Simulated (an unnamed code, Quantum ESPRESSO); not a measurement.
# Angle-resolved view of bilayer H-MoS2, part 5 of 6

Wanted: the bands by layer, the work function or ionisation potential, and valence spectra of bilayer H-MoS2.

From the literature, measured:
- Band energy, valence band maximum at Gamma relative to Fermi level, bilayer: -1.25 eV (ARPES; CVD bilayer flake transferred onto epitaxial graphene on SiC; 300 K; Referenced to the Fermi level, so depends on doping and band alignment with the graphene/SiC substrate). “Large area molybdenum disulphide- epitaxial graphene vertical Van der Waals heterostructures”, 2016, pmc:4894673.
- Spin–orbit splitting, A-B exciton energy separation at K, 6 degree twisted bilayer: 150 meV (photoluminescence; artificially stacked bilayer encapsulated in hBN; 5 K; exciton energy difference, only roughly the valence-band spin-orbit splitting; artificially stacked 6 degree twisted bilayer, not ideal 3R). “The optical response of artificially twisted MoS2 bilayers”, 2021, pmc:8382769.
- Band energy, upper valence subband at Gamma (VB maximum), binding energy against Fermi level (approximate): 1.3 eV (ARPES; MBE-grown, nominal 1.4 ML, bilayer growth on graphene/Ir(111); 20 K; Mixed-thickness sample (1.4 ML total coverage); relative to the substrate-dependent Fermi level). “Narrow photoluminescence peak of epitaxial MoS2 on graphene/Ir(111)”, 2018, arxiv:1809.01886.

The unnamed code and Quantum ESPRESSO 7.5; DFT, PBE, plane-wave PAW, default files, scalar-relativistic (the session's first sound run).

So far. Step 3 (Layer-resolved bands, DOS and potential): The largest force component on a free atom is 0.135 eV/Å, so the geometry isn't quite at rest for these settings. Step 4 (With spin–orbit coupling): On this path the gap is indirect, 1.12 eV, with the valence top at Γ and the conduction bottom at K. The least direct gap is 1.59 eV.

## 7. Projected DOS and spectra

Level of this step: DFT, PBE, plane waves, ultrasoft GBRV pseudopotentials, scalar-relativistic (Quantum ESPRESSO).

projwfc.x splits the states by atom and shell, which the spectra need, since each shell has its own cross section.

projwfc.in reads:

```
&projwfc
  prefix = 'pes'
  outdir = './tmp'
  filpdos = 'pes'
  ngauss = 0
  degauss = 0.00882
  DeltaE = 0.05
  Emin = -26.59
  Emax = 15.41
/
```

Launch:

```console
OMP_NUM_THREADS=1 mpirun -n 4 projwfc.x -in projwfc.in > projwfc.out
```

What it wrote:

```text
[banner, memory and clock lines left out]
Program PROJWFC v.7.5 starts

          URL

     ./tmp/pes.save/

     IMPORTANT: XC functional enforced from input :
     Exchange-correlation= PBE
                           (   1   4   3   4   0   0   0)
     Any further DFT definition will be discarded
     Please, verify this is what you really want

     negative rho (up, down):  2.746E-03 0.000E+00

     Gaussian broadening (read from input): ngauss,degauss=   0    0.008820

     Calling projwave ....
     one sub-group per band group will be used

     linear algebra parallelized on   4 procs

  Problem Sizes
  natomwfc =           42
  nx       =           21
  nbnd     =           34
  nkstot   =           19
  npwx     =         1562
  nkb      =          108

     Atomic states used for projection
     (read from pseudopotential files):

     state #   1: atom   1 (S  ), wfc  1 (l=0 m= 1)
     state #   2: atom   1 (S  ), wfc  2 (l=1 m= 1)
     state #   3: atom   1 (S  ), wfc  2 (l=1 m= 2)
     state #   4: atom   1 (S  ), wfc  2 (l=1 m= 3)
     state #   5: atom   2 (Mo ), wfc  1 (l=0 m= 1)
     state #   6: atom   2 (Mo ), wfc  2 (l=1 m= 1)
     state #   7: atom   2 (Mo ), wfc  2 (l=1 m= 2)
     state #   8: atom   2 (Mo ), wfc  2 (l=1 m= 3)
     state #   9: atom   2 (Mo ), wfc  3 (l=2 m= 1)
     state #  10: atom   2 (Mo ), wfc  3 (l=2 m= 2)
     state #  11: atom   2 (Mo ), wfc  3 (l=2 m= 3)
     state #  12: atom   2 (Mo ), wfc  3 (l=2 m= 4)
     state #  13: atom   2 (Mo ), wfc  3 (l=2 m= 5)
     state #  14: atom   2 (Mo ), wfc  4 (l=0 m= 1)
     state #  15: atom   2 (Mo ), wfc  5 (l=1 m= 1)
     state #  16: atom   2 (Mo ), wfc  5 (l=1 m= 2)
     state #  17: atom   2 (Mo ), wfc  5 (l=1 m= 3)
     state #  18: atom   3 (S  ), wfc  1 (l=0 m= 1)
     state #  19: atom   3 (S  ), wfc  2 (l=1 m= 1)
     state #  20: atom   3 (S  ), wfc  2 (l=1 m= 2)
     state #  21: atom   3 (S  ), wfc  2 (l=1 m= 3)
     state #  22: atom   4 (S  ), wfc  1 (l=0 m= 1)
     state #  23: atom   4 (S  ), wfc  2 (l=1 m= 1)
     state #  24: atom   4 (S  ), wfc  2 (l=1 m= 2)
     state #  25: atom   4 (S  ), wfc  2 (l=1 m= 3)
     state #  26: atom   5 (Mo ), wfc  1 (l=0 m= 1)
     state #  27: atom   5 (Mo ), wfc  2 (l=1 m= 1)
     state #  28: atom   5 (Mo ), wfc  2 (l=1 m= 2)
     state #  29: atom   5 (Mo ), wfc  2 (l=1 m= 3)
     state #  30: atom   5 (Mo ), wfc  3 (l=2 m= 1)
     state #  31: atom   5 (Mo ), wfc  3 (l=2 m= 2)
     state #  32: atom   5 (Mo ), wfc  3 (l=2 m= 3)
     state #  33: atom   5 (Mo ), wfc  3 (l=2 m= 4)
     state #  34: atom   5 (Mo ), wfc  3 (l=2 m= 5)
     state #  35: atom   5 (Mo ), wfc  4 (l=0 m= 1)
     state #  36: atom   5 (Mo ), wfc  5 (l=1 m= 1)
     state #  37: atom   5 (Mo ), wfc  5 (l=1 m= 2)
     state #  38: atom   5 (Mo ), wfc  5 (l=1 m= 3)
     state #  39: atom   6 (S  ), wfc  1 (l=0 m= 1)
     state #  40: atom   6 (S  ), wfc  2 (l=1 m= 1)
     state #  41: atom   6 (S  ), wfc  2 (l=1 m= 2)
     state #  42: atom   6 (S  ), wfc  2 (l=1 m= 3)

 k =   0.0000000000  0.0000000000  0.0000000000
==== e(   1) =   -58.52411 eV ====
     psi = 0.962*[#  26]+0.014*[#  35]+0.010*[#  23]+0.010*[#  40]+0.002*[#  22]
          +0.002*[#  30]+0.001*[#  39]
    |psi|^2 = 1.000
==== e(   2) =   -58.45211 eV ====
     psi = 0.962*[#   5]+0.014*[#  14]+0.010*[#  19]+0.010*[#   2]+0.002*[#   9]
          +0.001*[#   1]+0.002*[#  18]
    |psi|^2 = 1.000
==== e(   3) =   -32.67330 eV ====
     psi = 0.974*[#  27]+0.010*[#  36]+0.004*[#  22]+0.004*[#  39]+0.004*[#  23]
          +0.004*[#  40]
    |psi|^2 = 1.000
==== e(   4) =   -32.60146 eV ====
     psi = 0.974*[#   6]+0.010*[#  15]+0.004*[#   1]+0.004*[#  18]+0.004*[#   2]
          +0.004*[#  19]
    |psi|^2 = 1.000
==== e(   5) =   -32.44120 eV ====
     psi = 0.486*[#  28]+0.486*[#  29]+0.013*[#  37]+0.013*[#  38]
    |psi|^2 = 1.000
==== e(   6) =   -32.44120 eV ====
     psi = 0.486*[#  28]+0.486*[#  29]+0.013*[#  37]+0.013*[#  38]
    |psi|^2 = 1.000
==== e(   7) =   -32.36936 eV ====
     psi = 0.486*[#   7]+0.486*[#   8]+0.013*[#  16]+0.013*[#  17]
    |psi|^2 = 1.000
==== e(   8) =   -32.36936 eV ====
     psi = 0.486*[#   7]+0.486*[#   8]+0.013*[#  16]+0.013*[#  17]
    |psi|^2 = 1.000
==== e(   9) =   -11.92237 eV ====
     psi = 0.266*[#  35]+0.214*[#  22]+0.158*[#  39]+0.135*[#  14]+0.116*[#  18]
          +0.071*[#   1]+0.011*[#  26]+0.008*[#  15]+0.005*[#   5]+0.005*[#  36]
          +0.004*[#  40]+0.002*[#   2]+0.001*[#  23]+0.001*[#  30]
    |psi|^2 = 0.999
==== e(  10) =   -11.71451 eV ====
     psi = 0.259*[#  14]+0.195*[#   1]+0.177*[#  18]+0.129*[#  35]+0.112*[#  39]
          +0.078*[#  22]+0.012*[#   5]+0.008*[#  19]+0.006*[#  23]+0.006*[#  26]
          +0.006*[#  36]+0.004*[#   2]+0.003*[#  40]+0.002*[#  15]
    |psi|^2 = 0.999
==== e(  11) =   -10.63639 eV ====
     psi = 0.260*[#  36]+0.203*[#  39]+0.166*[#  15]+0.140*[#   1]+0.133*[#  22]
          +0.069*[#  18]+0.011*[#  27]+0.007*[#   6]+0.004*[#  14]+0.002*[#  35]

    |psi|^2 = 0.999
==== e(  12) =   -10.33797 eV ====
     psi = 0.239*[#  15]+0.201*[#  18]+0.160*[#   1]+0.144*[#  36]+0.139*[#  22]
          +0.092*[#  39]+0.012*[#   6]+0.007*[#  27]+0.002*[#  35]+0.001*[#  14]

    |psi|^2 = 0.999
==== e(  13) =    -3.67522 eV ====
     psi = 0.215*[#  23]+0.187*[#  19]+0.144*[#  30]+0.121*[#  40]+0.113*[#   9]
          +0.094*[#   2]+0.023*[#  39]+0.021*[#  35]+0.020*[#   1]+0.017*[#  14]
          +0.011*[#  26]+0.009*[#  22]+0.009*[#   5]+0.006*[#  18]
    |psi|^2 = 0.989
==== e(  14) =    -3.02846 eV ====
     psi = 0.186*[#   9]+0.175*[#   2]+0.156*[#  30]+0.150*[#  40]+0.102*[#  19]
          +0.072*[#  23]+0.029*[#  18]+0.026*[#  22]+0.021*[#  14]+0.018*[#   1]
          +0.017*[#  35]+0.014*[#  39]+0.010*[#   5]+0.008*[#  26]+0.001*[#  36]

    |psi|^2 = 0.985
==== e(  15) =    -0.26342 eV ====
     psi = 0.329*[#  33]+0.329*[#  34]+0.082*[#  24]+0.082*[#  25]+0.078*[#  41]
          +0.078*[#  42]+0.002*[#  12]+0.002*[#  13]+0.001*[#  37]+0.001*[#  38]

    |psi|^2 = 0.989
==== e(  16) =    -0.26342 eV ====
     psi = 0.329*[#  33]+0.329*[#  34]+0.082*[#  24]+0.082*[#  25]+0.078*[#  41]
          +0.078*[#  42]+0.002*[#  12]+0.002*[#  13]+0.001*[#  37]+0.001*[#  38]

    |psi|^2 = 0.989
[...]
psi = 0.329*[#  12]+0.329*[#  13]+0.083*[#  20]+0.083*[#  21]+0.077*[#   3]
          +0.077*[#   4]+0.003*[#  33]+0.003*[#  34]+0.001*[#  16]+0.001*[#  17]

[...]
psi = 0.329*[#  12]+0.329*[#  13]+0.083*[#  20]+0.083*[#  21]+0.077*[#   3]
          +0.077*[#   4]+0.003*[#  33]+0.003*[#  34]+0.001*[#  16]+0.001*[#  17]

[...]
+0.004*[#  19]
[...]
psi = 0.486*[#  28]+0.486*[#  29]+0.012*[#  37]+0.012*[#  38]
[...]
psi = 0.486*[#   7]+0.486*[#   8]+0.012*[#  16]+0.012*[#  17]
[...]
+0.001*[#   2]+0.001*[#  30]+0.001*[#  23]
[...]
+0.004*[#   2]+0.002*[#  40]+0.002*[#  15]+0.001*[#   9]
[...]
+0.002*[#  32]+0.002*[#  35]+0.001*[#  10]+0.001*[#  11]
[...]
+0.002*[#  31]+0.002*[#  32]+0.002*[#  35]
[...]
+0.002*[#  34]+0.001*[#  12]+0.001*[#  13]
[...]
+0.002*[#  23]
[...]
+0.002*[#  16]+0.002*[#  17]+0.002*[#  40]
[...]
+0.002*[#   6]
[...]
+0.001*[#  20]+0.001*[#  21]
[...]
+0.001*[#  41]+0.001*[#  42]
[...]
+0.004*[#  20]+0.004*[#  21]
[...]
+0.004*[#  41]+0.004*[#  42]
[...]
+0.002*[#  22]
[...]
+0.001*[#  38]
[...]
+0.001*[#   1]
[...]
+0.001*[#  22]+0.001*[#  35]
[...]
+0.002*[#  17]+0.001*[#  22]+0.001*[#  35]
[...]
+0.002*[#  38]+0.002*[#  10]+0.002*[#  11]
[...]
+0.006*[#  17]+0.003*[#  41]+0.003*[#  42]
[...]
+0.001*[#  38]
[...]
k =   0.0000000000  0.1924500897  0.0000000000
[...]
psi = 0.487*[#  28]+0.487*[#  29]+0.011*[#  37]+0.011*[#  38]
[...]
psi = 0.487*[#   7]+0.487*[#   8]+0.011*[#  16]+0.011*[#  17]
[...]
+0.001*[#  29]
[...]
+0.001*[#  42]
[...]
+0.001*[#  17]+0.001*[#  41]+0.001*[#  42]
[...]
+0.007*[#  32]+0.005*[#  27]+0.001*[#  23]
[...]
+0.001*[#  17]+0.001*[#  28]+0.001*[#  29]+0.001*[#  36]
[...]
+0.001*[#  38]+0.001*[#  15]+0.001*[#   7]+0.001*[#   8]
[...]
+0.001*[#  10]+0.001*[#  11]+0.001*[#  15]+0.001*[#  18]
[...]
+0.002*[#   2]+0.002*[#  35]+0.001*[#  39]+0.001*[#  30]
[...]
+0.001*[#  16]+0.001*[#  17]
[...]
+0.002*[#  18]+0.002*[#  22]+0.002*[#   1]+0.002*[#  39]
[...]
+0.002*[#  11]+0.001*[#   3]+0.001*[#   4]
[...]
+0.004*[#  11]
[...]
+0.010*[#  10]+0.010*[#  11]+0.001*[#  33]+0.001*[#  34]
[...]
+0.004*[#  41]+0.004*[#  42]+0.002*[#  12]+0.002*[#  13]
[...]
+0.001*[#  38]+0.001*[#  31]+0.001*[#  32]
[...]
+0.001*[#  20]+0.001*[#  21]
[...]
+0.001*[#  10]+0.001*[#  11]+0.001*[#  37]+0.001*[#  38]
[...]
+0.002*[#  17]+0.002*[#  10]+0.002*[#  11]
[...]
k =   0.0000000000  0.2886751346  0.0000000000
[...]
k =   0.0000000000  0.3849001795  0.0000000000
[...]
k =   0.0000000000  0.4811252243  0.0000000000
[...]
k =   0.0000000000 -0.5773502692  0.0000000000
[...]
k =   0.0833333333  0.1443375673  0.0000000000
[...]
+0.003*[#  19]
[...]
psi = 0.487*[#  28]+0.487*[#  29]+0.011*[#  37]+0.011*[#  38]
[...]
psi = 0.487*[#   7]+0.487*[#   8]+0.011*[#  16]+0.011*[#  17]
[...]
+0.001*[#  17]
[...]
+0.002*[#  39]
[...]
+0.002*[#  25]
[...]
+0.001*[#  38]
[...]
+0.028*[#  25]+0.024*[#   2]+0.014*[#  18]+
[... cut ...]
#  32]+0.003*[#  37]
[...]
k =   0.1666666667  0.2886751346  0.0000000000
[...]
+0.003*[#  41]+0.003*[#  42]+0.002*[#  23]+0.002*[#  40]
[...]
+0.003*[#  20]+0.003*[#  21]+0.002*[#   2]+0.002*[#  19]
[...]
+0.001*[#  23]
[...]
+0.002*[#  41]+0.002*[#  42]
[...]
+0.002*[#   4]+0.001*[#  35]
[...]
+0.002*[#  32]+0.002*[#  36]+0.001*[#   7]+0.001*[#   8]
[...]
+0.002*[#  24]+0.002*[#  25]
[...]
+0.003*[#  15]
[...]
+0.004*[#  34]+0.001*[#  37]+0.001*[#  38]
[...]
+0.002*[#  26]+0.001*[#  16]+0.001*[#  17]
[...]
+0.001*[#  16]+0.001*[#  17]
[...]
+0.009*[#   9]+0.005*[#  30]+0.002*[#  14]
[...]
+0.002*[#  19]+0.002*[#  28]+0.002*[#  29]
[...]
+0.002*[#   8]
[...]
+0.001*[#  11]+0.001*[#  33]+0.001*[#  34]
[...]
+0.002*[#  39]+0.001*[#  14]
[...]
+0.003*[#  30]+0.003*[#  36]+0.003*[#  15]+0.002*[#  22]
[...]
+0.003*[#   1]+0.002*[#  15]+0.002*[#  14]
[...]
+0.002*[#  14]+0.002*[#  30]
[...]
+0.001*[#  15]+0.001*[#  40]
[...]
+0.006*[#  19]+0.002*[#  10]+0.002*[#  11]+0.001*[#   9]
[...]
+0.001*[#  33]+0.001*[#  34]
[...]
k =   0.1666666667  0.3849001795  0.0000000000
[...]
+0.003*[#  37]+0.003*[#  38]+0.002*[#  22]+0.002*[#  39]
    |psi|^2 = 1.000
==== e(   4) =   -32.67047 eV ====
     psi = 0.486*[#   7]+0.486*[#   8]+0.005*[#   2]+0.005*[#  19]+0.004*[#  14]
          +0.003*[#  16]+0.003*[#  17]+0.002*[#   1]+0.002*[#  18]
    |psi|^2 = 1.000
==== e(   5) =   -32.60506 eV ====
     psi = 0.979*[#  27]+0.003*[#  24]+0.003*[#  25]+0.003*[#  41]+0.003*[#  42]
          +0.002*[#  22]+0.002*[#  39]+0.001*[#  36]
    |psi|^2 = 1.000
==== e(   6) =   -32.55633 eV ====
     psi = 0.488*[#  28]+0.488*[#  29]+0.006*[#  37]+0.006*[#  38]+0.002*[#  24]
[...]
|psi|^2 = 1.000
==== e(   7) =   -32.53319 eV ====
     psi = 0.979*[#   6]+0.003*[#   3]+0.003*[#   4]+0.004*[#  20]+0.004*[#  21]
          +0.002*[#   1]+0.002*[#  18]+0.001*[#  15]
    |psi|^2 = 1.000
==== e(   8) =   -32.48452 eV ====
     psi = 0.488*[#   7]+0.488*[#   8]+0.006*[#  16]+0.006*[#  17]+0.002*[#   3]
[...]
|psi|^2 = 1.000
==== e(   9) =   -10.35835 eV ====
     psi = 0.293*[#  22]+0.145*[#  18]+0.139*[#  39]+0.078*[#  37]+0.078*[#  38]
[...]
|psi|^2 = 0.999
==== e(  10) =   -10.19656 eV ====
     psi = 0.217*[#   1]+0.207*[#  18]+0.153*[#  39]+0.074*[#  16]+0.074*[#  17]
          +0.051*[#  22]+0.043*[#  14]+0.032*[#  37]+0.032*[#  38]+0.019*[#  35]
          +0.015*[#  12]+0.015*[#  13]+0.007*[#  33]+0.007*[#  34]+0.006*[#   5]
          +0.004*[#   7]+0.004*[#   8]+0.004*[#  36]+0.004*[#  19]+0.004*[#   2]
          +0.003*[#  26]+0.003*[#  23]+0.002*[#   3]+0.002*[#   4]+0.002*[#  28]
          +0.002*[#  29]+0.002*[#  40]+0.002*[#  20]+0.002*[#  21]+0.001*[#   9]
          +0.001*[#  41]+0.001*[#  42]+0.001*[#  31]+0.001*[#  32]
    |psi|^2 = 0.999
==== e(  11) =    -9.91461 eV ====
     psi = 0.323*[#  39]+0.196*[#  22]+0.181*[#   1]+0.071*[#  36]+0.046*[#  31]
          +0.046*[#  32]+0.035*[#  18]+0.032*[#  15]+0.017*[#  10]+0.017*[#  11]
          +0.004*[#  16]+0.004*[#  17]+0.003*[#  14]+0.003*[#  27]+0.002*[#  41]
          +0.002*[#  42]+0.002*[#  24]+0.002*[#  25]+0.001*[#   3]+0.001*[#   4]
          +0.001*[#  37]+0.001*[#
```

Hardware: 4 MPI ranks of Arm Neoverse V2, shared host.

This step gave:

| Item | Value |
| --- | --- |
| gap from the DOS mesh | 1.133 eV |
| share of occupied states in no projected shell | 0.0074 of the occupied states in the window |

This run's widths, added to any smearing of the DOS itself: Gaussian 0.3 eV, Lorentzian 0.2 eV. Table of intensity by binding energy, zero at the valence-band maximum; values in % of the maximum within 13 eV:

| binding energy (eV) | 21.2 eV | 60 eV | 1486.7 eV | 9251.7 eV |
| --- | --- | --- | --- | --- |
| -1 | 1.26 | 1.01 | 0.547 | 0.128 |
| 0 | 6.23 | 4.75 | 2.74 | 0.589 |
| 1 | 75.7 | 56.5 | 32.5 | 5.58 |
| 2 | 70.9 | 62.0 | 27.3 | 6.14 |
| 3 | 64.6 | 50.7 | 26.5 | 5.23 |
| 4 | 78.9 | 66.4 | 34.4 | 9.66 |
| 5 | 41.9 | 35.4 | 17.8 | 5.02 |
| 6 | 67.2 | 53.0 | 27.7 | 7.30 |
| 7 | 3.61 | 3.00 | 1.63 | 0.556 |
| 8 | 1.09 | 1.04 | 0.605 | 0.273 |
| 9 | 0.599 | 0.719 | 0.481 | 0.301 |
| 10 | 0.390 | 0.737 | 0.581 | 0.467 |
| 11 | 0.278 | 1.25 | 1.13 | 1.05 |
| 12 | - | 7.35 | 6.71 | 6.54 |
| 13 | - | 75.0 | 79.3 | 81.5 |
| 14 | - | 14.0 | 15.4 | 17.5 |
| 15 | - | 2.52 | 2.96 | 3.55 |
| 16 | - | 0.532 | 0.527 | 0.541 |

Spectra as before, but with a recipe of its own (widths, and in some runs the light), which changes peak heights and what is resolved: Gaussian 0.3 eV, Lorentzian 0.2 eV plus 0 times the binding energy, linear light, analyser at 10°, emission 45° from the normal, Fermi edge at 20 K; some photon energies differ too.

[end of part 5 of 6]

[Logs are printed without paths, hosts, clocks, repeated set-up lines and the standing remarks that a program may print on its own settings, such as how far it seeks lower states.]

[Hosts, paths, dates, database ids (printed as entryN), source tags and the programs' standing remarks are cut or masked in the printed files.]

[Maps of the electrostatic potential energy from the unnamed code leave out the sawtooth potential of an applied field or a dipole correction, so their vacuum need not be flat; work functions include it.]
